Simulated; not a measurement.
# Cs2Se (R-3m): relaxation for a chemical potential

Aim: the relaxed structure and energy per atom of Cs2Se (R-3m), a reference for formation energies.

Program: an electronic-structure code. Level of theory: plane-wave PAW DFT, PBEsol; relaxation of a reference phase for chemical potentials; PAW set soft_1. Results are calculated unless marked as measured.

### 1. The starting structure

Symmetry: R-3m, No. 166, trigonal system. The conventional cell has a = 5.978 Å, b = 5.978 Å, c = 14.614 Å, α = 90.00°, β = 90.00°, γ = 120.00°. Nearest to Cs lie 4 Se at 3.66 Å. Se has 8 Cs at 3.66 Å nearest. Farther neighbours and most contacts between anions are not listed.

### 2. Reference phase

Lattice and positions are set free, within the symmetry that the program keeps.

Input file pbesol/input.yaml:

```yaml
crystal:
  lattice:
    - [2.9889464, 1.725669, 4.8714017]
    - [-2.9889464, 1.725669, 4.8714017]
    - [0.0, -3.451338, 4.8714017]
  atoms:
    - { symbol: Cs, position: [0.74944988, 0.74944988, 0.74944988] }
    - { symbol: Cs, position: [0.25055012, 0.25055012, 0.25055012] }
    - { symbol: Se, position: [1.0, 0.0, 0.0] }
basis:
  ecutwfc: 420
  xc_grid: 2
hamiltonian:
  xc: pbesol
  pseudopotentials: { kind: paw, paw: { folder: soft_1 }, xc_functional: pbe }
kpoints:
  mp_grid: { grid: [6, 6, 6] }
scf:
  occupations: { method: fermi_dirac, width: 0.01 }
  max_iter: 150
output:
  forces: true
  stress: true
relax:
  f_tol: 0.01
  max_steps: 60
  cell: {}
checkpoint:
  write: "../pbesol.run"
  compress: false
  write_wavefunctions: false
  write_every: 100000
```

On the command line:

```sh
> dft run input.yaml --threads 4 --pin off --max-ram 7536MiB --backend cpu --events-out ev --progress --plain --runs-dir out
```

Numbers of over 12 decimals in the logs are rounded to 6 here.

The program printed:

```text
[... repeated set-up lines and file paths are left out, and long positions are rounded to six places ...]
Engine: dft, aarch64-unknown-linux-gnu
Pseudopotentials: kind: paw
Pseudopotential: Cs, paw, valence charge 9, recommended cutoff 420 eV (normal), soft_1/Cs.paw
Pseudopotential: Se, paw, valence charge 16, recommended cutoff 420 eV (normal), soft_1/Se.paw
Functional definition: PBEsol
  exchange = pbesol_x
  correlation = pbesol_c
Crystal: 3 atoms, lattice volume = 150.758 Å³
Basis set: ecut = 420 eV, 2891 PW (Γ), exchange–correlation on 80×80×80 points (8 copies of the dense FFT grid, shifted against one another)
Bands: 21, of which v1, the nominal top of the filled ones, is band 17 counted from 1 (16 counted from 0)
Symmetry: 12 space group operations
Space group: R-3m (ITA 166), of the structure as read, at distance tolerance 5.3e-5 Å
k-points: 32 of 216
Non-local potential: Cs, projectors of the file, l = 0: 3, l = 1: 2, l = 2: 2, l = 3: 2
Non-local potential: Se, projectors of the file, l = 0: 2, l = 1: 2, l = 2: 3, l = 3: 1
PAW form: soft (Blöchl's): semilocal exchange-correlation on the pseudo side does not see the compensation charge
PAW frozen core: Cs, regenerated for the run's functional, and the local potential with it (the file was generated under x = pbe(κ = 0.804, μ = 0.219515), c = pbe(β = 0.066725))
PAW frozen core: Se, regenerated for the run's functional, and the local potential with it (the file was generated under x = pbe(κ = 0.804, μ = 0.219515), c = pbe(β = 0.066725))
PAW one-centre angular grid: Cs, 194 points (default); XC on 64 Gauss nodes
PAW one-centre angular grid: Se, 590 points (default); XC on 64 Gauss nodes
Initial density: superposition of atomic densities (chi_scale 0.1, normalization cell, long waves kept (reshape's long-wave potential 0.00 eV rms))
Initial wavefunctions: pseudopotential atomic-orbital guess
Functional: x = pbesol(κ = 0.804, μ = 0.123457), c = pbesol(β = 0.046)
SCF iter   1: F=—  HF=-16600.762381 eV  |F-HF|=—  |Δ(HF+E_count)|=         —  Δρ=4.05e-2  dr2=4.38e0  ethr=3.10e-3  ⟨swp⟩=6.7  Hψ=3393  notcnv=0
preconditioner: auto → Resta (q_TF=auto, 2.129 Å⁻¹)  ε∞=2.9  [insulator: Δε(μ)=0.622 eV  Ē_g=9.727 eV  σ=0.010 eV  W_gap=1.00  n_scr=26 (ndim 8)  ℏωp=13.5 eV  f_vac=0.001  D(μ)=0.00/eV (n_scr^D=0)  ε∞_Penn≈2.9]
SCF iter   2: F=—  HF=-16599.453169 eV  |F-HF|=—  |Δ(HF+E_count)|=    1.31e0  Δρ=1.45e-2  dr2=3.19e-1  ethr=3.10e-3  ⟨swp⟩=3.0  Hψ=1740  notcnv=0
SCF iter   3: F=—  HF=-16599.329991 eV  |F-HF|=—  |Δ(HF+E_count)|=   1.23e-1  Δρ=7.36e-3  dr2=1.06e-1  ethr=9.39e-4  ⟨swp⟩=2.0  Hψ=1342  notcnv=0
SCF iter   4: F=—  HF=-16599.318580 eV  |F-HF|=—  |Δ(HF+E_count)|=   1.14e-2  Δρ=1.35e-3  dr2=1.19e-2  ethr=3.10e-4  ⟨swp⟩=2.0  Hψ=1120  notcnv=0
SCF iter   5: F=—  HF=-16599.324633 eV  |F-HF|=—  |Δ(HF+E_count)|=   6.05e-3  Δρ=6.44e-4  dr2=1.61e-3  ethr=3.50e-5  ⟨swp⟩=3.0  Hψ=1460  notcnv=0
SCF iter   6: F=—  HF=-16599.328473 eV  |F-HF|=—  |Δ(HF+E_count)|=   3.84e-3  Δρ=1.09e-4  dr2=3.44e-5  ethr=4.74e-6  ⟨swp⟩=4.2  Hψ=1356  notcnv=0
SCF iter   7: F=—  HF=-16599.328758 eV  |F-HF|=—  |Δ(HF+E_count)|=   2.84e-4  Δρ=2.44e-5  dr2=1.56e-6  ethr=1.01e-7  ⟨swp⟩=3.0  Hψ=1461  notcnv=0
SCF iter   8: F=-16599.328777 eV  HF=-16599.328776 eV  |F-HF|=7.01e-7  |Δ(HF+E_count)|=   1.86e-5  Δρ=4.36e-6  dr2=3.18e-8  ethr=2.94e-10  ⟨swp⟩=3.2  Hψ=3025  notcnv=0
SCF 1 converged in 8 iterations: F = -16599.328777 eV  dr2 = 3.18e-8
  greatest PAW one-centre occupation: 1.000 electrons in one spin orbital (limit 2), on the Se atom at site 2 (counted from 0), in its partial waves of l = 2
relax step   1: F+E_penalty+E_count = -16599.32877692 eV  Δ(F+E_penalty+E_count) = +0.000e0 eV  max|allowed force component| = 9.172e-3 eV/Å  Δτ_max = 0.0000 Å  P = -0.689 GPa  Ω = 150.758 Å³  (8 SCF iters, dr2 threshold 1.00e-7 eV, accepted)
[... the SCF cycles and remarks between the steps are left out from here to the last step ...]
relax step   2: F+E_penalty+E_count = -16599.34087745 eV  Δ(F+E_penalty+E_count) = -1.210e-2 eV  max|allowed force component| = 6.134e-3 eV/Å  Δτ_max = 0.0024 Å  P = -0.435 GPa  Ω = 147.345 Å³  energy of the carried Pulay correction = +2.795e-5 eV  (6 SCF iters, dr2 threshold 3.00e-7 eV, accepted)
relax step   3: F+E_penalty+E_count = -16599.34782902 eV  Δ(F+E_penalty+E_count) = -6.952e-3 eV  max|allowed force component| = 2.522e-4 eV/Å  Δτ_max = 0.0045 Å  P = +0.053 GPa  Ω = 141.833 Å³  energy of the carried Pulay correction = +7.446e-5 eV  (6 SCF iters, dr2 threshold 3.00e-7 eV, accepted)
relax step   4: F+E_penalty+E_count = -16599.34791664 eV  Δ(F+E_penalty+E_count) = -8.762e-5 eV  max|allowed force component| = 8.894e-5 eV/Å  Δτ_max = 0.0006 Å  P = +0.002 GPa  Ω = 142.356 Å³  energy of the carried Pulay correction = +6.998e-5 eV  (6 SCF iters, dr2 threshold 9.23e-9 eV, accepted)
Initial wavefunctions: pseudopotential atomic-orbital guess (no wavefunctions were taken with the density)
iter 1 solved again at ethr=4.33e-7 eV; its pass at ethr=3.10e-3 eV (dr2=1.47e-4 eV) is discarded
SCF iter   1: F=—  HF=-16599.347828 eV  |F-HF|=—  |Δ(HF+E_count)|=         —  Δρ=1.15e-5  dr2=3.10e-8  ethr=4.33e-7  ⟨swp⟩=3.1  Hψ=5247  notcnv=0
eigensolver tolerance schedule: the retry pair's looser diagonalisation over-reported the residual by 4745.12 of it (diagonalisation noise at 1.97 of the residual, at the tolerance the schedule requests for it); [...]
SCF iter   2: F=—  HF=-16599.347827 eV  |F-HF|=—  |Δ(HF+E_count)|=   1.07e-6  Δρ=6.56e-6  dr2=1.78e-8  ethr=9.12e-11  ⟨swp⟩=2.9  Hψ=1247  notcnv=0
SCF iter   3: F=—  HF=-16599.347827 eV  |F-HF|=—  |Δ(HF+E_count)|=   1.81e-8  Δρ=1.92e-6  dr2=1.71e-9  ethr=5.24e-11  ⟨swp⟩=2.0  Hψ=992  notcnv=0
SCF iter   4: F=—  HF=-16599.347827 eV  |F-HF|=—  |Δ(HF+E_count)|=  9.42e-10  Δρ=3.85e-7  dr2=8.08e-11  ethr=5.02e-12  ⟨swp⟩=2.0  Hψ=1216  notcnv=0
SCF iter   5: F=-16599.347827 eV  HF=-16599.347827 eV  |F-HF|=2.91e-11  |Δ(HF+E_count)|=  1.46e-10  Δρ=3.54e-8  dr2=4.70e-12  ethr=1.00e-12  ⟨swp⟩=5.9  Hψ=2806  notcnv=0
SCF 5 converged in 5 iterations: F = -16599.347827 eV  dr2 = 4.70e-12
relax step   5: F+E_penalty+E_count = -16599.34782729 eV  Δ(F+E_penalty+E_count) = +8.935e-5 eV  max|allowed force component| = 8.970e-5 eV/Å  Δτ_max = 0.0000 Å  P = +0.003 GPa  Ω = 142.356 Å³  stress off target by 4.90e-3 GPa  SCF on the basis re-selected at this cell (its energy is not comparable with the rows above)  (5 SCF iters)
basis re-selected at this cell: Δ(F+E_penalty+E_count) = +8.935e-5 eV, ΔP = +0.001 GPa vs the last step (what re-selecting the basis moved, of the pressure what is left beyond the Pulay correction that the steps carried, after the strain that the cell walked [...]
SCF converged after 5 iterations
Free energy (F): -16599.347827 eV
Harris-Foulkes:  -16599.347827 eV  (|F-HF|=2.91e-11)
Internal energy: -16599.347827 eV  (E = F + TS)
E sigma→0 (E₀):  -16599.347827 eV
Fermi energy:    5.170908 eV
--- Per-component energies (eV) ---
  E_band       = -512.377560
  E_kinetic    = 400.994207
  E_local      = -3953.404892  (includes V_loc(G=0)·N_el)
  E_nonlocal   = -304.984386
  E_hartree    = 1959.407955
  E_xc         = -442.254008
  E_vxc        = -367.354314  (∫ρ·V_xc dr)
  E_paw        = -12041.075156  (= ΣΔE_a)
  E_vpaw       = -206.443801  (= ΣTr[D̂ρ^β])
  E_aug_tail   = -0.000352  (compensation charges beyond the density's cutoff)
  E_ewald      = -2219.327974
  E_core_change = 1.296780  (= ΣΔE_core)
  E_smearing   = -0.000000  (= −TS)
  E_closure    = 0.000000  (closes the sum)
  Σ components = -16599.347827   (vs F -16599.347827, Δ=0.00e0)
--- Forces (eV/Å), atoms counted from 1 ---
  atom   1  Cs    -0.00000000     0.00000000     0.00008970
  atom   2  Cs    -0.00000000    -0.00000000    -0.00008970
  atom   3  Se     0.00000000     0.00000000     0.00000000
  max |Σ_I F_I| component: 9.25e-18 eV/Å
--- Stress (GPa, compression-positive) ---
        0.001409      -0.000000       0.000000
       -0.000000       0.001409      -0.000000
        0.000000      -0.000000       0.004900
  P = ⅓ Tr σ = 0.0026 GPa (0.026 kbar)
--- Relaxed structure (4 steps of the walk, 4 accepted, 1 SCFs on fresh bases) ---
  F+E_penalty+E_count = -16599.34782729 eV   max|allowed force component| = 8.970e-5 eV/Å   (the final SCF, on the basis selected at the relaxed cell)
  cell:  # Å, volume = 142.3558 Å³
    - [2.930851, 1.692128, 4.784062]
    - [-2.930851, 1.692128, 4.784062]
    - [-6.73620160762314e-18, -3.384256, 4.784062]
  atoms:
    - { symbol: Cs, position: [0.749967, 0.749967, 0.749967] }
    - { symbol: Cs, position: [0.250033, 0.250033, 0.250033] }
    - { symbol: Se, position: [1.0, 5.551115123125783e-17, -5.551115123125783e-17] }
```

It took 7 s on 4 threads of Arm Neoverse V2, shared host; peak memory 0.49 GiB.

Relaxation path:

| step | energy less that of the first step (eV) | largest force component (eV/Å) | pressure (GPa) | volume (Å³) |
| --- | --- | --- | --- | --- |
| 1 | 0.0000 | 0.0092 | -0.69 | 150.76 |
| 2 | -0.0121 | 0.0061 | -0.44 | 147.34 |
| 3 | -0.0191 | 0.0003 | 0.05 | 141.83 |
| 4 | -0.0191 | 0.0001 | 0.00 | 142.36 |
| 5* | -0.0191 | 0.0001 | 0.00 | 142.36 |

Relaxation steps marked * repeat the geometry before them on a plane-wave basis chosen anew for their cell, so energy and pressure can jump there.

Forces are held to the 12 operations that the run works with; a distortion that breaks them can't arise in this run.

| cell as run | before | after | change |
| --- | --- | --- | --- |
| a (Å) | 5.970 | 5.860 | -1.8 % |
| b (Å) | 5.970 | 5.860 | -1.8 % |
| c (Å) | 5.970 | 5.860 | -1.8 % |
| α (°) | 60.09 | 60.02 | -0.1 % |
| β (°) | 60.09 | 60.02 | -0.1 % |
| γ (°) | 60.09 | 60.02 | -0.1 % |
| volume (Å³/atom) | 50.25 | 47.45 | -5.6 % |

Final coordinates:

```
Cs Se
1.0
     2.93085    1.69213    4.78406
    -2.93085    1.69213    4.78406
     0.00000   -3.38426    4.78406
Cs Se
2 1
Cartesian
  0.0000 0.0000 10.7637
  0.0000 0.0000 3.5885
  2.9309 1.6921 4.7841
```

Numbers from this step:

* energy per atom on the program's zero: -5533.1159 eV

The relaxation ends with a largest force component of 9.0e-5 eV/Å and a pressure of 0.00 GPa.

### 3. Summary of results

* formation energy from Cs (bcc) and Se (trigonal (grey) selenium): -1.092 eV/atom
* volume per atom, start and end: 50.25 and 47.45 Å³
* cell vectors at the end, lengths: 5.860, 5.860, 5.860 Å

In words: The cell shrank by 5.6 % in volume. First to last step the energy falls by 0.019 eV, across changes of basis; the largest move, 0.007 Å, is that of Cs1 and 1 other atom alike. The energy per atom is on the program's own zero and has a meaning only in differences between runs alike.

[Logs are printed without paths, hosts, clocks, repeated set-up lines and the standing remarks that a program may print on its own settings, such as how far it seeks lower states.]

[Elemental Th, Pa, Ac and Ra were run at their measured lattice, without relaxation.]

[Hosts, paths, dates, database ids (printed as entryN), source tags and the programs' standing remarks are cut or masked in the printed files.]
